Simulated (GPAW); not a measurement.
**A GW chain in GPAW: RbO (Immm)**

Aim: the G0W0 gap of RbO (Immm) on LDA, step by step.

Method: LDA and many-body steps on it, plane waves, in GPAW 26.7.0.

The database entry behind the starting cell has ideal inner coordinates that were not refined, so it need not match the best structure at ambient conditions.

### 1. The starting structure

The structure is orthorhombic, space group Immm (No. 71). The conventional cell has a = 4.201 Å, b = 5.983 Å, c = 7.075 Å, α = 90.00°, β = 90.00°, γ = 90.00°. Rb has 6 O at 2.85 to 2.86 Å nearest. Nearest to O lie 1 O at 1.50 Å and 6 Rb at 2.85 to 2.86 Å. Farther neighbours and most contacts between anions are not listed.

The cell and positions come from the Crystallography Open Database and are kept as given unless a step says otherwise.

### 2. Ground state

This step: GPAW 26.7.0; DFT, LDA, plane waves, PAW.

The ground-state density comes first.

The input, run.py:

```python
import json
import numpy as np
from gpaw.mpi import world
from ase import Atoms
from gpaw import GPAW, PW, FermiDirac

atoms = Atoms(['Rb', 'Rb', 'O', 'O'],
    cell=[[-2.1005000000, 2.9915000000, 3.5375000000],
      [2.1005000000, -2.9915000000, 3.5375000000],
      [2.1005000000, 2.9915000000, -3.5375000000]],
    scaled_positions=[[0.7500000000, 0.7500000000, 0.0000000000],
      [0.2500000000, 0.2500000000, 0.0000000000],
      [0.6250000000, 0.0000000000, 0.6250000000],
      [0.3750000000, 0.0000000000, 0.3750000000]],
    pbc=(True, True, True))
calc = GPAW(mode=PW(600),
    xc='LDA',
    kpts={'size': (8, 8, 8), 'gamma': True},
    occupations=FermiDirac(0.001),
    nbands=-8,
    convergence={'density': 1e-6, 'bands': -3},
    maxiter=100,
    txt='gs.txt')
atoms.calc = calc
res = {'energy': atoms.get_potential_energy()}
kpts = calc.get_ibz_k_points()
res['kpts'] = kpts
res['eigenvalues'] = [calc.get_eigenvalues(kpt=k) for k in range(len(kpts))]
res['n_electrons'] = calc.get_number_of_electrons()
calc.write('gs.gpw')

if world.rank == 0:
    with open('result.json', 'w') as f:
        json.dump(res, f, default=lambda x: x.tolist())
```

On the command line:

```console
$ mpirun -n 4 gpaw python run.py
```

Numbers of over 12 decimals in the logs are rounded to 6 here.

The program printed:

```text
__  _  _
 | _ |_)|_||  |
 |__||  | ||/\| - 26.7.0

Input parameters:
  mode=PW(ecut=600.0),
  convergence={'density': 1e-06, 'bands': -3},
  kpts=MonkhorstPack(size=(8, 8, 8), gamma=True),
  maxiter=100,
  nbands=-8,
  occupations=Occupations(name='fermi-dirac', width=0.001, fixmagmom=False),
  xc=XC(name='LDA')
  [... matrices ...]
Diagonalizing LCAO Hamiltonian
Converting LCAO to pw mode

       Rb

       Rb O
         O

Atoms  # Å, Bohr magnetons
|   | symbol |         x |         y |         z |    initial magnetic moments |
| 0 |     Rb |  0.000000 | -0.000000 |  5.306250 | ( 0.0000,  0.0000,  0.0000) |
| 1 |     Rb |  0.000000 |  0.000000 |  1.768750 | ( 0.0000,  0.0000,  0.0000) |
| 2 |      O | -0.000000 |  3.739375 | -0.000000 | ( 0.0000,  0.0000,  0.0000) |
| 3 |      O |  0.000000 |  2.243625 |  0.000000 | ( 0.0000,  0.0000,  0.0000) |

Unit cell  # Å
| periodic |         x |         y |         z |  lengths |     angles |
|      yes | -2.100500 |  2.991500 |  3.537500 | 5.086755 | 131.221300 |
|      yes |  2.100500 | -2.991500 |  3.537500 | 5.086755 | 107.955990 |
|      yes |  2.100500 |  2.991500 | -3.537500 | 5.086755 |  91.876456 |

Number of symmetries: 8
Symmetry operations  # r_c * U_cc + t_c -> r_c
|   | kind |            matrix            |
| 0 |  σ   |  1, 1, 1,  0, 0,-1,  0,-1, 0 |
| 1 |  E   |  1, 0, 0,  0, 1, 0,  0, 0, 1 |
| 2 |  C2  |  0, 1, 0,  1, 0, 0, -1,-1,-1 |
| 3 |  C2  |  0, 0, 1, -1,-1,-1,  1, 0, 0 |
| 4 |  σ   |  0, 0,-1,  1, 1, 1, -1, 0, 0 |
| 5 |  σ   |  0,-1, 0, -1, 0, 0,  1, 1, 1 |
| 6 |  i   | -1, 0, 0,  0,-1, 0,  0, 0,-1 |
| 7 |  C2  | -1,-1,-1,  0, 0, 1,  0, 1, 0 |

BZ-sampling:
  Number of BZ points: 512
  Number of IBZ points: 95

  Monkhorst-Pack size: [8, 8, 8]
  Monkhorst-Pack shift: [0.0625, 0.0625, 0.0625]

K-points  # in reciprocal-cell coordinates
|     |                                coordinates |     weight |
|   0 | (  0.00000000,   0.00000000,   0.00000000) | 0.00195312 |
|   1 | (  0.12500000,  -0.12500000,  -0.12500000) | 0.00390625 |
|   2 | (  0.12500000,  -0.12500000,   0.00000000) | 0.00781250 |
|   3 | (  0.12500000,  -0.12500000,   0.12500000) | 0.00390625 |
|   4 | (  0.12500000,   0.00000000,  -0.12500000) | 0.00781250 |
|   5 | (  0.12500000,   0.00000000,   0.00000000) | 0.00781250 |
|   6 | (  0.12500000,   0.12500000,  -0.12500000) | 0.00390625 |
|   7 | (  0.25000000,  -0.25000000,  -0.25000000) | 0.00390625 |
|   8 | (  0.25000000,  -0.25000000,  -0.12500000) | 0.00781250 |
|   9 | (  0.25000000,  -0.25000000,   0.00000000) | 0.00781250 |
| ... |                                            |            |
|  94 | (  0.50000000,   0.50000000,   0.50000000) | 0.00195312 |

Plane wave coefficients: 2996
Cutoff: 600.0 eV

Spin-components: 1 (collinear spins)
Bands:           23
Projectors:      20
Spin-degeneracy: 2
Datatype:        complex128

  Storage: CPU
  Wave functions: 103_376_720 bytes (25_844_180 per core)
  Projectors: 103_376_720 bytes (25_844_180 per core)
  [... matrices ...]
Parallelization:
  kpt:    4
  domain: 1
  band:   1

Density:
  Valence electrons: 30.0
  Components: 1
  Grid points: [30 30 30]
  Charge: 0.0  # |e|

Potential:
  Grid points: [30 30 30]

species:
  Rb:
    name:    Rubidium
    Z:       37.0
    valence: 9
    core:    28
    charge:  0.0  # [|e|]
    compensation charges:
      type: gauss
      rc: 0.38  # [Å]
      lmax: 2
    cutoffs:
      filter: 2.43  # [Å]
      core: 1.99  # [Å]
    projectors
    | kind |    occ | energy [eV] | rcut [Å] |
    |   4s |  2.000 |     -31.956 |    1.376 |
    |   5s |  1.000 |      -2.362 |    1.376 |
    |   4p |  6.000 |     -16.035 |    1.270 |
    |    p |        |      11.177 |    1.270 |
    |    d |        |       0.000 |    1.217 |

    Using partial waves for Rb as LCAO basis

  O:
    name:    Oxygen
    Z:       8.0
    valence: 6
    core:    2
    charge:  0.0  # [|e|]
    compensation charges:
      type: gauss
      rc: 0.21  # [Å]
      lmax: 2
    cutoffs:
      filter: 1.17  # [Å]
      core: 0.83  # [Å]
    projectors
    | kind |    occ | energy [eV] | rcut [Å] |
    |   2s |  2.000 |     -23.752 |    0.688 |
    |   2p |  4.000 |      -9.195 |    0.598 |
    |    s |        |       3.459 |    0.688 |
    |    p |        |      18.016 |    0.598 |
    |    d |        |       0.000 |    0.619 |

    Using partial waves for O as LCAO basis

Reference energy: -166069.329557  # eV

eigensolver:
  PPCG
  Converge bands: -3
  niter=2

density mixing:
  MSR1-Mixer
  Pratt-step length: 0.05
  Maximum mixing coefficient: 0.75
  Old densities: 10
  SVD Regularization: 0.005
  Good broyden scale: 1.0
  Trust region scale: 1.0
  Backstep threshold: 4.0
  History deletion threshold: 6.0
  Fourier metric: weight=20.0, sigma=0.015

occupation numbers:
  Fermi-Dirac:
    width: 0.0010  # eV

poisson solver:
  ecut: 4800.0  # eV

xc functional:
  name: None

Initialization done in: 1.225 s

convergence criteria:
- Maximum integral of absolute [dens]ity change: 1e-06 electrons / valence electron
- Maximum [total energy] change in last 3 cyles: 0.0005 eV / valence electron
- Maximum integral of absolute [eigenst]ate change: 4e-08 eV^2 / valence electron
maximum number of iterations: 100

SCF iterations
|iter     |     time |      energy | eigst |  dens |
|iter:   1|  |  -20.491038 | +1.48 |       |
|iter:   2|  |  -19.986344 | +0.07 | -1.03 |
|iter:   3|  |  -18.199238 | -0.67 | -1.07 |
|iter:   4|  |  -18.141097 | -1.92 | -1.58 |
|iter:   5|  |  -18.125045 | -2.38 | -1.92 |
|iter:   6|  |  -18.124609 | -2.63 | -2.56 |
|iter:   7|  |  -18.124579c| -3.35 | -3.11 |
|iter:   8|  |  -18.124567c| -3.64 | -3.62 |
|iter:   9|  |  -18.124567c| -4.00 | -4.56 |
|iter:  10|  |  -18.124567c| -4.74 | -5.20 |
|iter:  11|  |  -18.124567c| -5.39 | -5.76 |
|iter:  12|  |  -18.124567c| -6.22 | -6.37c|
|iter:  13|  |  -18.124567c| -6.80 | -6.94c|
|iter:  14|  |  -18.124567c| -7.64c| -7.46c|

Converged in 14 steps
SCF loop duration: 30.306 s (2.165 s/step)
Energy contributions relative to reference atoms: (reference = -166069.329557)
  [... matrices ...]
Energy contributions:
  Kinetic:          14.158812
  Coulomb:         -11.055078
  Zero:              0.242178
  External:          0.000000
  Xc:              -21.470480
  Entropy:          -0.000000
  Spinorbit:         0.000000
  ----------------------------
  Free energy:     -18.124567
  Extrapolated:    -18.124567

dipole moment: (-11.807998, 16.816773, -19.886119)  # |e|*Ang

Fermi level: 3.783
Eigenvalues  # (at kpt = [0.000, 0.000, 0.000])
| band index |      eig [eV] | occ [0-2] |
|          0 |       -23.067 |     2.000 |
|        ... |               |           |
|          7 |        -6.858 |     2.000 |
|          8 |        -6.739 |     2.000 |
|          9 |        -6.588 |     2.000 |
|         10 |        -1.720 |     2.000 |
|         11 |        -0.199 |     2.000 |
|         12 |        -0.181 |     2.000 |
|         13 |         3.183 |     2.000 |
|         14 |         3.718 |     2.000 |
|         15 |         5.333 |     0.000 |
|         16 |         6.691 |     0.000 |
|         17 |         7.892 |     0.000 |
|         18 |         9.057 |     0.000 |
|         19 |         9.928 |     0.000 |
|         20 |        10.164 |     0.000 |
|         21 |        10.932 |     0.000 |
|         22 |        12.022 |     0.000 |

Gap: 1.522 eV
Transition (v -> c):
  (s=0, k=0, n=14, [0.00, 0.00, 0.00]) -> (s=0, k=3, n=15, [0.12, -0.12, 0.12])
Direct/indirect transitions are different
Direct gap: 1.615 eV
Transition at: (s=0, k=0, n=14, [0.00, 0.00, 0.00])
# Writing to gs.gpw (mode='')
  [... matrices ...]
```

Wall time 33 s (4 MPI ranks of Arm Neoverse V2, shared host); peak memory 0.87 GiB; 2.2 min of CPU time.

Numbers from this step:

```
total energy               : -18.12 eV
gap                        : 1.522 eV
k of the valence top       : 0, 0, 0
k of the conduction bottom : 0.125, -0.125, 0.125
least direct gap           : 1.615 eV
```

The gap is indirect, with the least direct gap 0.09 eV higher.

### 3. Empty states on the mesh, 4×4×4 mesh, 154 bands

The sums over transitions need many empty states on a uniform mesh; this step solves for them.

The input, run.py:

```python
import json
import numpy as np
from gpaw.mpi import world
from gpaw import GPAW

calc = GPAW('gs.gpw').fixed_density(kpts={'size': (4, 4, 4), 'gamma': True},
    nbands=179,
    convergence={'bands': 154},
    txt='nscf.txt')
calc.write('full.gpw', mode='all')
res = {}
kpts = calc.get_ibz_k_points()
res['kpts'] = kpts
res['eigenvalues'] = [calc.get_eigenvalues(kpt=k) for k in range(len(kpts))]
res['n_electrons'] = calc.get_number_of_electrons()

if world.rank == 0:
    with open('result.json', 'w') as f:
        json.dump(res, f, default=lambda x: x.tolist())
```

On the command line:

```console
$ mpirun -n 4 gpaw python run.py
```

The program printed:

```text
Diagonalizing LCAO Hamiltonian
Converting LCAO to pw mode
convergence criteria:
- Maximum integral of absolute [eigenst]ate change: 4e-08 eV^2 / valence electron
maximum number of iterations: 100

SCF iterations
|iter     |     time |      energy | eigst |  dens |
|iter:   1|  |             | +4.32 |       |
|iter:   2|  |             | +3.10 |       |
|iter:   3|  |             | +1.97 |       |
[...]
|iter:  12|  |             | -6.38 |       |
|iter:  13|  |             | -6.99 |       |
|iter:  14|  |             | -7.55c|       |
SCF steps: 14
  __  _  _
 | _ |_)|_||  |
 |__||  | ||/\| - 26.7.0

Input parameters:
  mode=PW(ecut=600.0),
  convergence={'bands': 154},
  gpts=array([30, 30, 30]),
  kpts=MonkhorstPack(size=(4, 4, 4), gamma=True),
  maxiter=100,
  nbands=179,
  occupations=Occupations(name='fermi-dirac', width=0.001, fixmagmom=False),
  parallel={},
  xc=XC(name='LDA')
# Writing to full.gpw (mode='all')
  [... matrices ...]

timing:  # [seconds]
  Total: 0.055  # ━━━━━━━━━━━━━━━━━━━━━━━━━━━━━━━━━━━━━━━━━━━━━━━━━━━━━━━━━━━
```

Elapsed: 74 s, on 4 MPI ranks; peak memory 1 GiB.

This step gave:

| Item | Value |
| --- | --- |
| gap | 1.615 eV |
| k of the valence top | 0, 0, 0 |
| k of the conduction bottom | 0, 0, 0 |
| least direct gap | 1.615 eV |
| k points computed | 18 |
| lowest point of the top converged band, above the valence top | 70.7610 eV |

On this mesh the gap is 1.615 eV. The earlier step found 1.522 eV, so this mesh misses an edge.

### 4. Screening and self-energy, 4×4×4 mesh, 67 bands, screening to 48 eV

Now the one-shot GW correction: screening in the RPA, then the self-energy of the levels asked for.

This step: G0W0 on LDA, plane waves, PAW.

The input, run.py:

```python
import json
import numpy as np
from gpaw.mpi import world
from gpaw.response.g0w0 import G0W0

gw = G0W0('full.gpw',
    filename='gw',
    kpts=[0],
    bands=(13, 17),
    ecut=48,
    nbands=67,
    integrate_gamma='WS',
    ppa=True)
gw.calculate()
res = {mode: {k: v for k, v in r.items() if k != 'sigma_eskwn'}
       for mode, r in gw.all_results.items()}

if world.rank == 0:
    with open('result.json', 'w') as f:
        json.dump(res, f, default=lambda x: x.tolist())
```

On the command line:

```console
$ mpirun -n 4 gpaw python run.py
```

The program printed:

```text
Using integrator: PointIntegrator
FrequencyGridDescriptor(from 0.000+0.000j to 0.000+27.211j eV, 2 points)
Nonperiodic BCs:  [False False False]
Using integrator: PointIntegrator
FrequencyGridDescriptor(from 0.000+0.000j to 0.000+27.211j eV, 2 points)
Nonperiodic BCs:  [False False False]
  ___  _ _ _
 |   || | | |
 | | || | | |
 |__ ||_____|
 |___|

BZ k-points: Symmetries present (total): 8

  [... matrices ...]
64 k-points: 4 x 4 x 4 Monkhorst-Pack grid + [1/8,1/8,1/8]
18 k-points in the irreducible part of the Brillouin zone
       k-points in crystal coordinates                weights
   0:     0.00000000    0.00000000    0.00000000          1/64
   1:     0.25000000   -0.25000000   -0.25000000          2/64
   2:     0.25000000   -0.25000000    0.00000000          4/64
   3:     0.25000000   -0.25000000    0.25000000          2/64
   4:     0.25000000    0.00000000   -0.25000000          4/64
   5:     0.25000000    0.00000000    0.00000000          4/64
   6:     0.25000000    0.25000000   -0.25000000          2/64
   7:     0.25000000    0.25000000    0.25000000          2/64
   8:     0.50000000    0.00000000    0.00000000          2/64
   9:     0.50000000    0.00000000    0.25000000          8/64
          ...
  17:     0.50000000    0.50000000    0.50000000          1/64

Distributing spins, k-points and bands (1 x 1 x 4) over 4 processes
Number of blocks: 1

Quasi particle states:
k-points (IBZ indices): [0]
Band range: (13, 17)
  [... matrices ...]
Computational parameters:
Plane wave cut-off: 48 eV
Number of bands: 67
Coulomb cutoff: None
Broadening: 0.1 eV

fxc modes: GW
Kernel: RPA
Using Godby-Needs plasmon-pole approximation:
  Fitting energy: i*E0, E0 = 1.000 Hartree
Summing all q:

Calculating screened Coulomb potential
No Coulomb truncation
FrequencyGridDescriptor(from 0.000+0.000j to 0.000+27.211j eV, 2 points)
Removing empty qpoint cache files...

Calculating chi0 body with:
    Ground state adapter containing:
    Number of spins: 1
    Number of kpoints: 64
    Number of irreducible kpoints: 18
    Number of completely occupied states: 15
    Number of partially occupied states: 15
    Occupied states memory: 6.179810 M / cpu

    Linear response parametrization:
    q_c: [0.0, 0.0, 0.0]
    Number of frequency points: 2
    Planewave cutoff: 48.0
    Number of bands: 67
    Number of planewaves: 67
    Broadening (eta): 1e-06
    comm.size: 4
    kncomm.size: 4
    blockcomm.size: 1

    Memory estimate of potentially large arrays:
        chi0_wGG: 0.136993 M / cpu
Integrating chi0 body.

Symmetries of q_c:
    Direct symmetries (Uq -> q): 8
    Indirect symmetries (TUq -> q): 0
In total 8 allowed symmetries.

  [... matrices ...]
18 groups of equivalent kpoints. 71.875% reduction.

Integral kind: response function
Integrating chi0 head and wings.

Symmetries of q_c:
    Direct symmetries (Uq -> q): 8
    Indirect symmetries (TUq -> q): 0
In total 8 allowed symmetries.

  [... matrices ...]
18 groups of equivalent kpoints. 71.875% reduction.

Integral kind: response function wings

Calculating chi0 body with:
    Ground state adapter containing:
    Number of spins: 1
    Number of kpoints: 64
    Number of irreducible kpoints: 18
    Number of completely occupied states: 15
    Number of partially occupied states: 15
    Occupied states memory: 6.179810 M / cpu

    Linear response parametrization:
[... the further q-points ...]

Results:
f:      Occupation numbers
eps:     KS-eigenvalues [eV]
vxc:     KS vxc [eV]
exx:     Exact exchange [eV]
sigma:   Self-energies [eV]
dsigma:  Self-energy derivatives
Z:       Renormalization factors
qp:      QP-energies [eV]

k-point 0 (0): (0.000, 0.000, 0.000)                GW
band       f     eps     vxc     exx   sigma  dsigma       Z      qp
                                                                   GW
  13   1.000   3.183 -19.063 -24.327   4.269  -0.262   0.792   2.394
  14   1.000   3.718 -20.820 -26.324   4.585  -0.264   0.791   2.991
  15   0.000   5.333  -9.215  -4.859  -2.962  -0.150   0.870   6.545
  16   0.000   6.691 -14.801  -9.000  -3.279  -0.198   0.834   8.795
```

Run time: 57 s. Hardware: 4 MPI ranks; peak memory 1.4 GiB.

Numbers from this step:

```yaml
g0w0_gap_on_the_points_computed: 3.554 eV
least_direct_g0w0_gap_on_the_computed_points: 3.554 eV
z_at_the_valence_top: 0.7914
z_at_the_conduction_bottom: 0.8695
starting_gap_on_the_mesh: 1.615 eV
k_of_the_valence_top: 0, 0, 0
k_of_the_conduction_bottom: 0, 0, 0
```

The gap on the mesh goes from 1.61 eV to 3.55 eV, a correction of +1.94 eV. The start differs from the 1.52 eV found before because the two sample other k points.

Limits: finite bands, cutoff and mesh; no spin-orbit coupling. v1 is the top filled band, c1 the lowest empty one. The levels before and after the correction (eV, zero at the valence-band top of each column):

```
           conduction bottom  valence top
Kohn-Sham               1.61         0.00
     G0W0               3.55         0.00
```

```
           level  energy (eV)
Kohn-Sham   Γ v2       -0.536
Kohn-Sham   Γ v1        0.000
Kohn-Sham   Γ c1        1.615
Kohn-Sham   Γ c2        2.972
     G0W0   Γ v2       -0.597
     G0W0   Γ v1        0.000
     G0W0   Γ c1        3.554
     G0W0   Γ c2        5.804
```

### 5. Where the time went

Times are wall times on 4 MPI ranks of Arm Neoverse V2, shared host, good to a factor of about two.

```
                     step  time  share  memory (GiB)
             ground state  33 s   20 %          0.87
 empty states on the mesh  74 s   45 %           1.0
screening and self-energy  57 s   35 %           1.4
```

### 6. Results

| Item | Value |
| --- | --- |
| LDA gap | 1.52 eV, indirect |
| G0W0 gap on the mesh | 3.55 eV |
| G0W0 gap over the zone (rigid shift) | 3.46 eV |
| GW settings | 4×4×4 mesh, 67 bands, screening to 48 eV, Godby-Needs plasmon pole |
| known limits | not at the basis limit; no spin-orbit coupling |

In words: G0W0 moves the gap on the mesh from 1.61 eV to 3.55 eV (+1.94 eV), with Z of 0.79 and 0.87 at the edges. The mesh misses the band edges by 0.09 eV in all; a rigid shift gives 3.46 eV for the zone. Only 1 of the mesh's irreducible points was corrected, so a valley elsewhere could overtake. Bands and cutoff are finite, so the gap is not at the basis limit. The miss can reach some tenths of an eV and take either sign; the mesh is an error of its own. These stock PAW sets were not made for GW. In the G0W0 run levels were corrected at 1 k point alone, so a gap called «on the mesh» is the least over those, and an edge elsewhere would be missed. A denser mesh or path gives a starting gap of 1.52 eV: the GW mesh misses a band edge, so its gaps are not the fundamental one. The many-body steps are scalar-relativistic: spin-orbit coupling is not in them.

[Paths, hosts, dates, memory and timing lines, banners, echoed tables and standing remarks are left out of the program output.]

[Logs are printed without paths, hosts, clocks, repeated set-up lines and the standing remarks that a program may print on its own settings, such as how far it seeks lower states.]

[Runs of the session that timed out or met a known fault of the program may be left out.]

[Hosts, paths, dates, database ids (printed as entryN), source tags and the programs' standing remarks are cut or masked in the printed files.]
